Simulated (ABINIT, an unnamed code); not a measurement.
# A GW chain in ABINIT: K2NaAlH6 (Fm-3m), part 2 of 3

How does a plane-wave GW calculation on K2NaAlH6 (Fm-3m) run from the first input to the gap?

ABINIT 10.8.3; LDA and many-body steps on it, plane waves. Known limits of the many-body steps: not at the basis limit; coarse k mesh.

So far. Step 2 (Ground state): The gap is indirect, with the least direct gap 0.49 eV higher.

### 3. Bands along the symmetry lines

Level of this step: DFT, LDA, plane waves, norm-conserving pseudopotentials (ABINIT).

Levels along a band path, at the cheap level, show where the edges lie and whether the meshes to come will hold them.

The input, run.abi:

```
acell 3*1.0 Angstrom
rprim 
  0.000000000000 4.014033150000 4.014033150000
  4.014033150000 0.000000000000 4.014033150000
  4.014033150000 4.014033150000 0.000000000000
ntypat 4
znucl 19 11 13 1
natom 10
typat 1 1 2 3 4 4 4 4 4 4
xred 
  0.250000000000 0.250000000000 0.250000000000
  0.750000000000 0.750000000000 0.750000000000
  0.500000000000 0.500000000000 0.500000000000
  0.000000000000 0.000000000000 0.000000000000
  0.219525020000 0.780474980000 0.219525020000
  0.219525020000 0.780474980000 0.780474980000
  0.780474980000 0.219525020000 0.780474980000
  0.780474980000 0.219525020000 0.219525020000
  0.780474980000 0.780474980000 0.219525020000
  0.219525020000 0.219525020000 0.780474980000
pp_dirpath "pseudos"
pseudos "K.upf, Na.upf, Al.upf, H.upf"
ecut 38
iscf -2
irdden 1
kptopt 0
nkpt 26
kpt 
  0.00000000 0.00000000 0.00000000
  0.12500000 0.00000000 0.12500000
  0.25000000 0.00000000 0.25000000
  0.37500000 0.00000000 0.37500000
  0.50000000 0.00000000 0.50000000
  0.53125000 0.06250000 0.53125000
  0.56250000 0.12500000 0.56250000
  0.59375000 0.18750000 0.59375000
  0.62500000 0.25000000 0.62500000
  0.37500000 0.37500000 0.75000000
  0.28125000 0.28125000 0.56250000
  0.18750000 0.18750000 0.37500000
  0.09375000 0.09375000 0.18750000
  0.00000000 0.00000000 0.00000000
  0.12500000 0.12500000 0.12500000
  0.25000000 0.25000000 0.25000000
  0.37500000 0.37500000 0.37500000
  0.50000000 0.50000000 0.50000000
  0.50000000 0.43750000 0.56250000
  0.50000000 0.37500000 0.62500000
  0.50000000 0.31250000 0.68750000
  0.50000000 0.25000000 0.75000000
  0.50000000 0.18750000 0.68750000
  0.50000000 0.12500000 0.62500000
  0.50000000 0.06250000 0.56250000
  0.50000000 0.00000000 0.50000000
istwfk *1
nband 25
nbdbuf 2
tolwfr 1e-08
nstep 40
prtwf 0
prtvol 0
indata_prefix "in"
outdata_prefix "out"
tmpdata_prefix "tmp"
```

Launch:

```console
$ OMP_NUM_THREADS=1 mpirun -n 4 abinit run.abi > log
```

Numbers of over 12 decimals in the logs are rounded to 6 here.

Log:

```text
.Version 10.8.3 of ABINIT. v10.8.2 released Aug 2026.

 Symmetries : space group Fm -3 m (#225); Bravais cF (face-center cubic)
[... echo of the input left out ...]
== DATASET  1 ==================================================================
-   mpi_nproc: 4, omp_nthreads: 1 (-1 if OMP is not activated)

--- !DatasetInfo
iteration_state: {dtset: 1, }
dimensions: {natom: 10, nkpt: 26, mband: 25, nsppol: 1, nspinor: 1, nspden: 1, mpw: 9841, }
cutoff_energies: {ecut:  38.0, pawecutdg:  -1.0, }
electrons: {nelect:   3.60000000E+01, charge:   0.00000000E+00, occopt:   1.00000000E+00, tsmear:   1.00000000E-02, }

 Real(R)+Recip(G) space primitive vectors, cartesian coordinates (Bohr,Bohr^-1):
 R(1)=  0.0000000  7.5854233  7.5854233  G(1)= -0.0659159  0.0659159  0.0659159
 R(2)=  7.5854233  0.0000000  7.5854233  G(2)=  0.0659159 -0.0659159  0.0659159
 R(3)=  7.5854233  7.5854233  0.0000000  G(3)=  0.0659159  0.0659159 -0.0659159
 Unit cell volume ucvol=  8.7290999E+02 bohr^3
 Angles (23,13,12)=  6.00000000E+01  6.00000000E+01  6.00000000E+01 degrees

 getcut: wavevector=  0.0000  0.0000  0.0000  ngfft=  60  60  60
         ecut(hartree)=     38.000   => boxcut(ratio)=   2.01558

--- Pseudopotential description ------------------------------------------------
- K Generated using ONCVPSP code by D. R. Hamann
- 19.00000   9.00000  180309                  znucl, zion, pspdat
12 -1012 2 -1 2170                            pspcod,pspxc,lmax,lloc,mmax
     nproj     2     2     2
  pspatm : epsatm=    8.21740868
         --- l  ekb(1:nproj) -->
             0   10.940065    0.829722
             1    4.437415    0.568178
             2   -3.386874   -1.066382
 pspatm: atomic psp has been read  and splines computed

- Na Generated using ONCVPSP code by D. R. Hamann
- 11.00000   9.00000  180309                  znucl, zion, pspdat
12 -1012 1 -1 1968                            pspcod,pspxc,lmax,lloc,mmax
     nproj     2     2     0
  pspatm : epsatm=    9.37365322
         --- l  ekb(1:nproj) -->
[...]
pspatm: atomic psp has been read  and splines computed

- Al Generated using ONCVPSP code by D. R. Hamann
- 13.00000   3.00000  180309                  znucl, zion, pspdat
12 -1012 2 -1 1854                            pspcod,pspxc,lmax,lloc,mmax
     nproj     2     2     2
  pspatm : epsatm=    0.57439143
         --- l  ekb(1:nproj) -->
[...]
pspatm: atomic psp has been read  and splines computed

- H Generated using ONCVPSP code by D. R. Hamann
-  1.00000   1.00000  180309                  znucl, zion, pspdat
12 -1012 1 -1 1180                            pspcod,pspxc,lmax,lloc,mmax
     nproj     2     1     0
  pspatm : epsatm=    0.35439867
         --- l  ekb(1:nproj) -->
[...]
1   -0.275071
 pspatm: atomic psp has been read  and splines computed

[...]
1.8752E-01  2.6480E-01  2.6480E-01  2.6874E-01  2.9015E-01  3.0224E-01
[...]
--- !ResultsGS
iteration_state: {dtset: 1, }
comment   : Summary of ground state results
lattice_vectors:
- [  0.0000000,   7.5854233,   7.5854233, ]
- [  7.5854233,   0.0000000,   7.5854233, ]
- [  7.5854233,   7.5854233,   0.0000000, ]
lattice_lengths: [  10.72741,   10.72741,   10.72741, ]
lattice_angles: [ 60.000,  60.000,  60.000, ] # degrees, (23, 13, 12)
lattice_volume:   8.7290999E+02
convergence: {deltae:  0.000E+00, res2:  0.000E+00, residm:  9.953E-09, diffor:  0.000E+00, }
etotal    :  -1.11369573E+02
entropy   :   0.00000000E+00
fermie    :   6.88785229E-02
cartesian_stress_tensor: null
pressure_GPa: null
xred      :
- [  2.5000E-01,   2.5000E-01,   2.5000E-01,  K]
- [  7.5000E-01,   7.5000E-01,   7.5000E-01,  K]
- [  5.0000E-01,   5.0000E-01,   5.0000E-01, Na]
- [  0.0000E+00,   0.0000E+00,   0.0000E+00, Al]
- [  2.1953E-01,   7.8047E-01,   2.1953E-01,  H]
- [  2.1953E-01,   7.8047E-01,   7.8047E-01,  H]
- [  7.8047E-01,   2.1953E-01,   7.8047E-01,  H]
- [  7.8047E-01,   2.1953E-01,   2.1953E-01,  H]
- [  7.8047E-01,   7.8047E-01,   2.1953E-01,  H]
- [  2.1953E-01,   2.1953E-01,   7.8047E-01,  H]
cartesian_forces: null
force_length_stats: {min: null, max: null, mean: null, }

 Integrated electronic density in atomic spheres:
 ------------------------------------------------
 Atom  Sphere_radius  Integrated_density
[...]
================================================================================

 ----iterations are completed or convergence reached----

 Mean square residual over all n,k,spin=   62.469E-10; max=  99.535E-10
 reduced coordinates (array xred) for   10 atoms
[...]
0.780474980000      0.780474980000      0.219525020000
       0.219525020000      0.219525020000      0.780474980000

 cartesian coordinates (angstrom) at end:
    1      2.007017     2.007017     2.007017
    2      6.021050     6.021050     6.021050
    3      4.014033     4.014033     4.014033
[...]
9      4.014033     4.014033     6.265705
   10      4.014033     4.014033     1.762361
 length scales=  1.889726125908  1.889726125908  1.889726125908 bohr
              =  1.000000000000  1.000000000000  1.000000000000 angstroms
 prteigrs : about to open file out_EIG
 Eigenvalues (hartree) for nkpt=  26  k points:
 kpt#   1, nband= 25, wtk=  1.00000, kpt=  0.0000  0.0000  0.0000 (reduced coord)
[...]
kpt#   2, nband= 25, wtk=  1.00000, kpt=  0.1250  0.0000  0.1250 (reduced coord)
[...]
kpt#   3, nband= 25, wtk=  1.00000, kpt=  0.2500  0.0000  0.2500 (reduced coord)
[...]
kpt#  25, nband= 25, wtk=  1.00000, kpt=  0.5000  0.0625  0.5625 (reduced coord)
[...]
0.30705
 kpt#  26, nband= 25, wtk=  1.00000, kpt=  0.5000  0.0000  0.5000 (reduced coord)
[...]
-0.40452   -0.39667   -0.39667   -0.39593   -0.14484   -0.04958   -0.02200   -0.02200
  -0.00147    0.06888    0.18752    0.26480    0.26480    0.26874    0.29015    0.30224
   0.30506

== END DATASET(S) ==============================================================
================================================================================

 -outvars: echo values of variables after computation  --------
            nband          25
             nkpt          26
          spgroup         225
 [... the other variables as echoed above ...]

 Calculation completed.
```

This step gave:

| Quantity | Value |
| --- | --- |
| gap | 2.023 eV |
| k of the valence top | 0.5, 0, 0.5 |
| k of the conduction bottom | 0, 0, 0 |
| least direct gap | 2.510 eV |

The gap is 2.023 eV, as in the run before at this level.

Electronic bands along the path, in eV, zero at the top of the highest filled band:

```
    point  band 15  band 16  band 17  band 18  band 19  band 20  band 21  band 22
        Γ    -2.63    -2.63    -0.49    -0.49     2.02     5.33     5.33     5.33
  halfway    -2.55    -2.55    -1.11    -0.26     3.37     4.09     5.57     5.57
        X    -2.47    -2.47    -1.91     0.00     3.23     5.33     5.33     5.44
  halfway    -2.65    -2.45    -1.74    -0.10     3.37     5.24     5.40     5.55
        U    -2.95    -2.41    -1.43    -0.34     3.74     5.04     5.27     5.33
jump to K    -2.95    -2.41    -1.43    -0.34     3.74     5.04     5.27     5.33
  halfway    -2.62    -2.42    -0.76    -0.60     3.27     4.60     5.00     5.24
        Γ    -2.63    -2.63    -0.49    -0.49     2.02     5.33     5.33     5.33
  halfway    -2.50    -2.50    -0.61    -0.61     2.87     4.71     5.02     5.40
        L    -2.35    -2.35    -0.75    -0.75     3.27     3.91     5.68     5.68
  halfway    -2.63    -2.41    -1.05    -0.61     3.84     4.54     4.83     5.30
        W    -2.87    -2.76    -1.26    -0.47     4.27     4.27     5.64     5.71
  halfway    -2.65    -2.60    -1.60    -0.19     3.52     5.16     5.44     5.45
        X    -2.47    -2.47    -1.91     0.00     3.23     5.33     5.33     5.44
```

### 4. Empty states on the mesh, 2×2×2 mesh, 250 bands

The sums over transitions need many empty states on a uniform mesh; this step solves for them.

The input, run.abi:

```
acell 3*1.0 Angstrom
rprim 
  0.000000000000 4.014033150000 4.014033150000
  4.014033150000 0.000000000000 4.014033150000
  4.014033150000 4.014033150000 0.000000000000
ntypat 4
znucl 19 11 13 1
natom 10
typat 1 1 2 3 4 4 4 4 4 4
xred 
  0.250000000000 0.250000000000 0.250000000000
  0.750000000000 0.750000000000 0.750000000000
  0.500000000000 0.500000000000 0.500000000000
  0.000000000000 0.000000000000 0.000000000000
  0.219525020000 0.780474980000 0.219525020000
  0.219525020000 0.780474980000 0.780474980000
  0.780474980000 0.219525020000 0.780474980000
  0.780474980000 0.219525020000 0.219525020000
  0.780474980000 0.780474980000 0.219525020000
  0.219525020000 0.219525020000 0.780474980000
pp_dirpath "pseudos"
pseudos "K.upf, Na.upf, Al.upf, H.upf"
ecut 38
ngkpt 2 2 2
nshiftk 1
shiftk 0 0 0
kptopt 1
chksymbreak 0
iscf -2
irdden 1
istwfk *1
nband 250
nbdbuf 22
tolwfr 1e-09
nstep 60
prtvol 0
indata_prefix "in"
outdata_prefix "out"
tmpdata_prefix "tmp"
```

Log:

```text
.Version 10.8.3 of ABINIT. v10.8.2 released Aug 2026.

 Symmetries : space group Fm -3 m (#225); Bravais cF (face-center cubic)
[... echo of the input left out ...]
== DATASET  1 ==================================================================
-   mpi_nproc: 4, omp_nthreads: 1 (-1 if OMP is not activated)
-    --> not optimal distribution: autoparal keyword recommended in input file <--

--- !DatasetInfo
iteration_state: {dtset: 1, }
dimensions: {natom: 10, nkpt: 3, mband: 250, nsppol: 1, nspinor: 1, nspden: 1, mpw: 9841, }
cutoff_energies: {ecut:  38.0, pawecutdg:  -1.0, }
electrons: {nelect:   3.60000000E+01, charge:   0.00000000E+00, occopt:   1.00000000E+00, tsmear:   1.00000000E-02, }

 Real(R)+Recip(G) space primitive vectors, cartesian coordinates (Bohr,Bohr^-1):
 R(1)=  0.0000000  7.5854233  7.5854233  G(1)= -0.0659159  0.0659159  0.0659159
 R(2)=  7.5854233  0.0000000  7.5854233  G(2)=  0.0659159 -0.0659159  0.0659159
 R(3)=  7.5854233  7.5854233  0.0000000  G(3)=  0.0659159  0.0659159 -0.0659159
 Unit cell volume ucvol=  8.7290999E+02 bohr^3
 Angles (23,13,12)=  6.00000000E+01  6.00000000E+01  6.00000000E+01 degrees

 getcut: wavevector=  0.0000  0.0000  0.0000  ngfft=  60  60  60
         ecut(hartree)=     38.000   => boxcut(ratio)=   2.01558

--- Pseudopotential description ------------------------------------------------
- K Generated using ONCVPSP code by D. R. Hamann
- 19.00000   9.00000  180309                  znucl, zion, pspdat
12 -1012 2 -1 2170                            pspcod,pspxc,lmax,lloc,mmax
     nproj     2     2     2
  pspatm : epsatm=    8.21740868
         --- l  ekb(1:nproj) -->
             0   10.940065    0.829722
             1    4.437415    0.568178
             2   -3.386874   -1.066382
 pspatm: atomic psp has been read  and splines computed

- Na Generated using ONCVPSP code by D. R. Hamann
- 11.00000   9.00000  180309                  znucl, zion, pspdat
12 -1012 1 -1 1968                            pspcod,pspxc,lmax,lloc,mmax
     nproj     2     2     0
  pspatm : epsatm=    9.37365322
         --- l  ekb(1:nproj) -->
[...]
pspatm: atomic psp has been read  and splines computed

- Al Generated using ONCVPSP code by D. R. Hamann
- 13.00000   3.00000  180309                  znucl, zion, pspdat
12 -1012 2 -1 1854                            pspcod,pspxc,lmax,lloc,mmax
     nproj     2     2     2
  pspatm : epsatm=    0.57439143
         --- l  ekb(1:nproj) -->
[...]
pspatm: atomic psp has been read  and splines computed

- H Generated using ONCVPSP code by D. R. Hamann
-  1.00000   1.00000  180309                  znucl, zion, pspdat
12 -1012 1 -1 1180                            pspcod,pspxc,lmax,lloc,mmax
     nproj     2     1     0
  pspatm : epsatm=    0.35439867
         --- l  ekb(1:nproj) -->
[...]
1   -0.275071
[...]
3.12E-05  7.72E-04
 -1.7816E+00 -9.9854E-01 -9.9717E-01 -7.7197E-01 -7.7197E-01 -7.7197E-01
 -4.0275E-01 -4.0275E-01 -4.0275E-01 -3.9745E-01 -3.9745E-01 -3.9745E-01
 -1.7405E-01 -2.7609E-02 -2.7609E-02 -2.7609E-02  5.0973E-02  5.0973E-02
[...]
2.8235E+00  2.8235E+00  2.8456E+00  2.8456E+00  2.8456E+00  2.8459E+00
  2.8459E+00  2.8523E+00  2.8523E+00  2.8523E+00  2.8886E+00  2.8887E+00
  2.8889E+00  2.8891E+00  2.8894E+00  2.8932E+00
 prteigrs : prtvol=0 or 1, do not print more k-points.

--- !ResultsGS
iteration_state: {dtset: 1, }
comment   : Summary of ground state results
lattice_vectors:
- [  0.0000000,   7.5854233,   7.5854233, ]
- [  7.5854233,   0.0000000,   7.5854233, ]
- [  7.5854233,   7.5854233,   0.0000000, ]
lattice_lengths: [  10.72741,   10.72741,   10.72741, ]
lattice_angles: [ 60.000,  60.000,  60.000, ] # degrees, (23, 13, 12)
lattice_volume:   8.7290999E+02
convergence: {deltae:  0.000E+00, res2:  0.000E+00, residm:  9.973E-10, diffor:  0.000E+00, }
etotal    :  -1.11369573E+02
entropy   :   0.00000000E+00
fermie    :   6.88785229E-02
cartesian_stress_tensor: null
pressure_GPa: null
xred      :
- [  2.5000E-01,   2.5000E-01,   2.5000E-01,  K]
- [  7.5000E-01,   7.5000E-01,   7.5000E-01,  K]
- [  5.0000E-01,   5.0000E-01,   5.0000E-01, Na]
- [  0.0000E+00,   0.0000E+00,   0.0000E+00, Al]
- [  2.1953E-01,   7.8047E-01,   2.1953E-01,  H]
- [  2.1953E-01,   7.8047E-01,   7.8047E-01,  H]
- [  7.8047E-01,   2.1953E-01,   7.8047E-01,  H]
- [  7.8047E-01,   2.1953E-01,   2.1953E-01,  H]
- [  7.8047E-01,   7.8047E-01,   2.1953E-01,  H]
- [  2.1953E-01,   2.1953E-01,   7.8047E-01,  H]
cartesian_forces: null
force_length_stats: {min: null, max: null, mean: null, }

 Integrated electronic density in atomic spheres:
 ------------------------------------------------
 Atom  Sphere_radius  Integrated_density
[...]
================================================================================

 ----iterations are completed or convergence reached----

 Mean square residual over all n,k,spin=   49.142E-11; max=  99.727E-11
 reduced coordinates (array xred) for   10 atoms
[...]
0.780474980000      0.780474980000      0.219525020000
       0.219525020000      0.219525020000      0.780474980000

 cartesian coordinates (angstrom) at end:
    1      2.007017     2.007017     2.007017
    2      6.021050     6.021050     6.021050
[...]
9      4.014033     4.014033     6.265705
   10      4.014033     4.014033     1.762361
 length scales=  1.889726125908  1.889726125908  1.889726125908 bohr
              =  1.000000000000  1.000000000000  1.000000000000 angstroms
 prteigrs : about to open file out_EIG
 Eigenvalues (hartree) for nkpt=   3  k points:
 kpt#   1, nband=250, wtk=  0.12500, kpt=  0.0000  0.0000  0.0000 (reduced coord)
[...]
2.81201    2.81201    2.82354    2.82354    2.84564    2.84564    2.84564    2.84590
   2.84590    2.85235    2.85235    2.85235    2.88862    2.88870    2.88893    2.88907
   2.88935    2.89324
 prteigrs : prtvol=0 or 1, do not print more k-points.

== END DATASET(S) ==============================================================
================================================================================

 -outvars: echo values of variables after computation  --------
            nband         250
             nkpt           3
          spgroup         225
 [... the other variables as echoed above ...]

 Calculation completed.
```

Numbers from this step:

| Item | Value |
| --- | --- |
| gap | 2.023 eV |
| k of the valence top | 0.5, 0.5, 0 |
| k of the conduction bottom | 0, 0, 0 |
| least direct gap | 2.510 eV |
| k points computed | 3 |
| lowest point of the top converged band, above the valence top | 72.1956 eV |

On this mesh the gap is 2.023 eV.

### 5. Screening, 2×2×2 mesh, 228 bands, screening to 176.9 eV

The RPA dielectric matrix is built and inverted for each q.

This step: RPA screening on LDA, plane waves, norm-conserving pseudopotentials.

run.abi: that of step 4 with these lines changed.

```diff
@@ -28,10 +28,11 @@
 chksymbreak 0
-iscf -2
-irdden 1
 istwfk *1
-nband 250
-nbdbuf 22
-tolwfr 1e-09
-nstep 60
-prtvol 0
+occopt 1
+irdwfk 1
+optdriver 3
+nband 228
+ecuteps 6.5
+inclvkb 2
+awtr 1
+symchi 1
 indata_prefix "in"
```

Log:

```text
.Version 10.8.3 of ABINIT. v10.8.2 released Aug 2026.

 Symmetries : space group Fm -3 m (#225); Bravais cF (face-center cubic)
[... echo of the input left out ...]
== DATASET  1 ==================================================================
-   mpi_nproc: 4, omp_nthreads: 1 (-1 if OMP is not activated)

--- !DatasetInfo
iteration_state: {dtset: 1, }
dimensions: {natom: 10, nkpt: 3, mband: 228, nsppol: 1, nspinor: 1, nspden: 1, mpw: 9841, }
cutoff_energies: {ecut:  38.0, pawecutdg:  -1.0, }
electrons: {nelect:   3.60000000E+01, charge:   0.00000000E+00, occopt:   1.00000000E+00, tsmear:   1.00000000E-02, }

 SCREENING: Calculation of the susceptibility and dielectric matrices

 Based on a program developped by R.W. Godby, V. Olevano, G. Onida, and L. Reining.
 Incorporated in ABINIT by V. Olevano, G.-M. Rignanese, and M. Torrent.
.Using double precision arithmetic ; gwpc =  8

[... cell and pseudopotentials left out ...]
--------------------------------------------------------------------------------

 ==== K-mesh for the wavefunctions ====
 Number of points in the irreducible wedge :     3
[... list of points left out ...]
 Together with 48 symmetry operations and time-reversal symmetry
 yields     8 points in the full Brillouin Zone.

 ==== Q-mesh for the screening function ====
 Number of points in the irreducible wedge :     3
[... list of points left out ...]
 Together with 48 symmetry operations and time-reversal symmetry
 yields     8 points in the full Brillouin Zone.

 setmesh: FFT mesh size selected  =    45x   45x   45
          total number of points  =        91125

 vcoul_init : cutoff-mode = AUXILIARY_FUNCTION
 q-points for optical limit:   1
     1)      0.000010    0.000020    0.000030

- screening: taking advantage of time-reversal symmetry
- Maximum band index for partially occupied states nbvw = 18
- Remaining bands to be divided among processors   nbcw = 210
- Number of bands treated by each node ~52

 Number of electrons calculated from density =   36.0000; Expected =   36.0000
 average of density, n =  0.041241
 r_s =    1.7955
 omega_plasma =   19.5894 [eV]

 calculating chi0 at frequencies [eV] :
  1    0.000000E+00    0.000000E+00
  2    0.000000E+00    1.958944E+01

--------------------------------------------------------------------------------
  q-point number  1        q = ( 0.000000, 0.000000, 0.000000) [r.l.u.]
--------------------------------------------------------------------------------
[... chi0 elements left out ...]
 For q-point:  0.000010 0.000020 0.000030
  dielectric constant =   3.7906
  dielectric constant without local fields =   4.3205

  Average fulfillment of the sum rule on Im[epsilon] for q-point    1 :     69.84  [%]
[... wings left out ...]
  q-point number  2        q = ( 0.500000, 0.000000, 0.000000) [r.l.u.]
--------------------------------------------------------------------------------
[... chi0 elements left out ...]
  Average fulfillment of the sum rule on Im[epsilon] for q-point    2 :     72.69  [%]

 [... 1 further q-points ...]
```

This step gave:

```
ε∞ with local fields, on this mesh, along the program's q direction : 3.791
the same without local fields                                       : 4.321
plasma frequency                                                    : 19.59 eV
plane waves in the screening matrix                                 : 701
```

Local fields lower ε∞ by 12 %. On a Γ-centred mesh this coarse the value itself is usually too large, while a short band sum pulls it down.

(Part 2 of 3 ends here.)

[Paths, hosts, dates, memory and timing lines, banners, echoed tables and standing remarks are left out of the program output.]

[Logs are printed without paths, hosts, clocks, repeated set-up lines and the standing remarks that a program may print on its own settings, such as how far it seeks lower states.]

[Runs of the session that timed out or met a known fault of the program may be left out.]

[Hosts, paths, dates, database ids (printed as entryN), source tags and the programs' standing remarks are cut or masked in the printed files.]

[G0W0 gaps are taken among the corrected bands and points alone; a level outside them can change the order at an edge.]

[Where the unnamed code stands beside ABINIT at settings called matched, ABINIT's density can come from a denser mesh and the files from another edition; pairs whose starting gaps differed by over 0.03 eV were left out, so agreement reads better than it is.]
